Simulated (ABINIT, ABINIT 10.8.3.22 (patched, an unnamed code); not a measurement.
# SiC (Moissanite): G0W0 on several meshes in ABINIT

Wanted: mesh dependence and cost of G0W0 for SiC (Moissanite).

Calculated with ABINIT 10.8.3.22 (patched build); LDA and many-body steps on it, plane waves.

Report form: the programs' logs are mostly left out.

### Step 1. Set-up

Symmetry: P6_3mc, No. 186, hexagonal system. The conventional cell has a = 3.076 Å, b = 3.076 Å, c = 5.048 Å, α = 90.00°, β = 90.00°, γ = 120.00°. Nearest to Si lie 4 C at 1.87 to 1.94 Å. Nearest to C lie 4 Si at 1.87 to 1.94 Å. Farther neighbours are not listed.

The cell and positions come from the Crystallography Open Database and are kept as given unless a step says otherwise.

### Step 2. Empty states on the mesh, 3×3×2 mesh, 143 bands

This step: ABINIT 10.8.3.22 (patched build); DFT, LDA, plane waves, norm-conserving pseudopotentials.

The sums over transitions need many empty states on a uniform mesh; this step solves for them.

The input, run.abi:

```
acell 3*1.0 Angstrom
rprim 
  3.075999999976 0.000000000005 0.000000000000
  -1.537999999993 2.663894142018 0.000000000000
  0.000000000000 0.000000000000 5.048000000000
ntypat 2
znucl 14 6
natom 4
typat 1 1 2 2
xred 
  0.333333333333 0.666666666667 0.000000000000
  0.666666666667 0.333333333333 0.500000000000
  0.333333333333 0.666666666667 0.385000000000
  0.666666666667 0.333333333333 0.885000000000
pp_dirpath "pseudos"
pseudos "Si.upf, C.upf"
ecut 37
ngkpt 3 3 2
nshiftk 1
shiftk 0 0 0
kptopt 1
chksymbreak 0
iscf -2
irdden 1
istwfk *1
nband 143
nbdbuf 12
tolwfr 1e-09
nstep 60
prtvol 0
indata_prefix "in"
outdata_prefix "out"
tmpdata_prefix "tmp"
```

The run is started by

```sh
$ abinit run.abi > log
```

The job ended after 1.8 min (1 MPI rank of Arm Neoverse N1, shared host; peak memory 0.1 GiB).

This step gave:

```
gap                                                           : 2.222 eV
k of the valence top                                          : 0, 0, 0
k of the conduction bottom                                    : 0.3333, 0.3333, 0
least direct gap                                              : 4.311 eV
k points computed                                             : 6
lowest point of the top converged band, above the valence top : 101.6631 eV
```

On this mesh the gap is 2.222 eV.

The density comes from a self-consistent run that is not shown.

### Step 3. Screening, 3×3×2 mesh, 58 bands, screening to 141.5 eV

The RPA dielectric matrix is built and inverted for each q.

This step: RPA screening on LDA, plane waves, norm-conserving pseudopotentials.

run.abi, as its differences from that of step 2:

```diff
@@ -22,10 +22,11 @@
 chksymbreak 0
-iscf -2
-irdden 1
 istwfk *1
-nband 143
-nbdbuf 12
-tolwfr 1e-09
-nstep 60
-prtvol 0
+occopt 1
+irdwfk 1
+optdriver 3
+nband 58
+ecuteps 5.2
+inclvkb 2
+awtr 1
+symchi 1
 indata_prefix "in"
```

The run is started by

```sh
$ abinit run.abi > log
```

It took 16 s on 1 MPI rank; peak memory 0.16 GiB.

Numbers from this step:

| Item | Value |
| --- | --- |
| ε∞ with local fields, on this mesh, along the program's q direction | 8.801 |
| the same without local fields | 9.635 |
| plasma frequency | 23.09 eV |
| plane waves in the screening matrix | 147 |

Local fields lower ε∞ by 9 %. On a Γ-centred mesh this coarse the value itself is usually too large, while a short band sum pulls it down.

### Step 4. 3×3×2

The self-energy is evaluated for the states that the input lists, and the levels follow from it, in one-shot runs by the linearised quasiparticle equation.

This step: G0W0 on LDA, plane waves, norm-conserving pseudopotentials.

run.abi, as its differences from that of step 3:

```diff
@@ -25,8 +25,19 @@
 irdwfk 1
-optdriver 3
+optdriver 4
 nband 58
+gwcalctyp 0
+ecutsigx 37
+symsigma 1
+nkptgw 3
+kptgw 
+  0.0000000000 0.0000000000 0.0000000000
+  0.3333333333 0.3333333333 0.0000000000
+  0.3333333333 0.0000000000 0.0000000000
+bdgw 
+  6 10
+  7 10
+  7 10
 ecuteps 5.2
-inclvkb 2
-awtr 1
-symchi 1
+irdscr 1
+ppmodel 1
 indata_prefix "in"
```

The run is started by

```sh
$ abinit run.abi > log
```

It took 15 s on 1 MPI rank; peak memory 0.16 GiB.

This step gave:

- G0W0 gap on the points computed: 2.814 eV
- starting gap on the mesh: 2.222 eV
- k of the valence top: 0, 0, 0
- k of the conduction bottom: 0.3333, 0.3333, 0
- Z at the valence top: 0.8
- Z at the conduction bottom: 0.829
- least direct G0W0 gap on the computed points: 5.237 eV

The gap on the mesh goes from 2.22 eV to 2.81 eV, a correction of +0.59 eV.

### Step 5. Empty states on the mesh, 6×6×4 mesh, 62 bands

This step: DFT, LDA, plane waves, norm-conserving pseudopotentials.

run.abi, as its differences from that of step 4:

```diff
@@ -17,3 +17,3 @@
 ecut 37
-ngkpt 3 3 2
+ngkpt 6 6 4
 nshiftk 1
@@ -22,22 +22,10 @@
 chksymbreak 0
+iscf -2
+irdden 1
 istwfk *1
-occopt 1
-irdwfk 1
-optdriver 4
-nband 58
-gwcalctyp 0
-ecutsigx 37
-symsigma 1
-nkptgw 3
-kptgw 
-  0.0000000000 0.0000000000 0.0000000000
-  0.3333333333 0.3333333333 0.0000000000
-  0.3333333333 0.0000000000 0.0000000000
-bdgw 
-  6 10
-  7 10
-  7 10
-ecuteps 5.2
-irdscr 1
-ppmodel 1
+nband 62
+nbdbuf 4
+tolwfr 1e-09
+nstep 60
+prtvol 0
 indata_prefix "in"
```

The run is started by

```sh
$ abinit run.abi > log
```

Elapsed: 2 min, on 1 MPI rank; peak memory 0.11 GiB.

Numbers from this step:

| Item | Value |
| --- | --- |
| gap | 2.222 eV |
| k of the valence top | 0, 0, 0 |
| k of the conduction bottom | 0.3333, 0.3333, 0 |
| least direct gap | 3.994 eV |
| k points computed | 21 |
| lowest point of the top converged band, above the valence top | 51.0747 eV |

On this mesh the gap is 2.222 eV.

### Step 6. Screening, 6×6×4 mesh, 58 bands, screening to 141.5 eV

This step: RPA screening on LDA, plane waves, norm-conserving pseudopotentials.

run.abi, as its differences from that of step 5:

```diff
@@ -22,10 +22,11 @@
 chksymbreak 0
-iscf -2
-irdden 1
 istwfk *1
-nband 62
-nbdbuf 4
-tolwfr 1e-09
-nstep 60
-prtvol 0
+occopt 1
+irdwfk 1
+optdriver 3
+nband 58
+ecuteps 5.2
+inclvkb 2
+awtr 1
+symchi 1
 indata_prefix "in"
```

The run is started by

```sh
$ abinit run.abi > log
```

Run time: 4 min. Hardware: 1 MPI rank; peak memory 0.39 GiB.

Numbers from this step:

```
ε∞ with local fields, on this mesh, along the program's q direction : 6.961
the same without local fields                                       : 7.610
plasma frequency                                                    : 23.09 eV
plane waves in the screening matrix                                 : 147
```

### Step 7. 6×6×4

This step: G0W0 on LDA, plane waves, norm-conserving pseudopotentials.

run.abi, as its differences from that of step 6:

```diff
@@ -25,8 +25,19 @@
 irdwfk 1
-optdriver 3
+optdriver 4
 nband 58
+gwcalctyp 0
+ecutsigx 37
+symsigma 1
+nkptgw 3
+kptgw 
+  0.0000000000 0.0000000000 0.0000000000
+  0.3333333333 0.3333333333 0.0000000000
+  0.5000000000 0.0000000000 0.0000000000
+bdgw 
+  6 10
+  7 10
+  7 10
 ecuteps 5.2
-inclvkb 2
-awtr 1
-symchi 1
+irdscr 1
+ppmodel 1
 indata_prefix "in"
```

The run is started by

```sh
$ abinit run.abi > log
```

Run time: 47 s. Hardware: 1 MPI rank; peak memory 0.41 GiB.

This step gave:

```yaml
g0w0_gap_on_the_points_computed: 2.949 eV
starting_gap_on_the_mesh: 2.222 eV
k_of_the_valence_top: 0, 0, 0
k_of_the_conduction_bottom: 0.3333, 0.3333, 0
z_at_the_valence_top: 0.796
z_at_the_conduction_bottom: 0.826
least_direct_g0w0_gap_on_the_computed_points: 4.965 eV
```

Against G0W0 in ABINIT (3×3×2 mesh, 58 bands, screening to 141.5 eV, Godby-Needs plasmon pole), the gap moves by +0.135 eV.

### Step 8. Side by side

Times are wall times on 1 MPI rank of Arm Neoverse N1, shared host, good to a factor of about two. A run's time includes the screening step that it read.

| run | mesh | bands | screening cutoff (eV) | DFT gap (eV) | gap on the mesh (eV) | direct (eV) | ε∞ used | time |
| --- | --- | --- | --- | --- | --- | --- | --- | --- |
| 3×3×2 | 3×3×2 | 58 | 141.5 | 2.222 | 2.814 | 5.237 | 8.80 | 32 s |
| 6×6×4 | 6×6×4 | 58 | 141.5 | 2.222 | 2.949 | 4.965 | 6.96 | 4.8 min |

### Step 9. Summary of results

```
3×3×2        : 2.814 eV
6×6×4        : 2.949 eV
known limits : not at the basis limit; coarse k mesh
```

6×6×4: +0.135 eV against 3×3×2. Bands and cutoff are finite, so the gap is not at the basis limit. The miss can reach some tenths of an eV and take either sign; the mesh is an error of its own. In the G0W0 runs levels were corrected at 3 k points alone, so a gap called «on the mesh» is the least over those, and an edge elsewhere would be missed. The 3×3×2 mesh is coarse for this cell, which bears on the long-range parts of exchange and screening.

[Paths, hosts, dates, memory and timing lines, banners, echoed tables and standing remarks are left out of the program output.]

[Logs are printed without paths, hosts, clocks, repeated set-up lines and the standing remarks that a program may print on its own settings, such as how far it seeks lower states.]

[Runs of the session that timed out or met a known fault of the program may be left out.]

[Hosts, paths, dates, database ids (printed as entryN), source tags and the programs' standing remarks are cut or masked in the printed files.]

[G0W0 gaps are taken among the corrected bands and points alone; a level outside them can change the order at an edge.]

[Where the unnamed code stands beside ABINIT at settings called matched, ABINIT's density can come from a denser mesh and the files from another edition; pairs whose starting gaps differed by over 0.03 eV were left out, so agreement reads better than it is.]
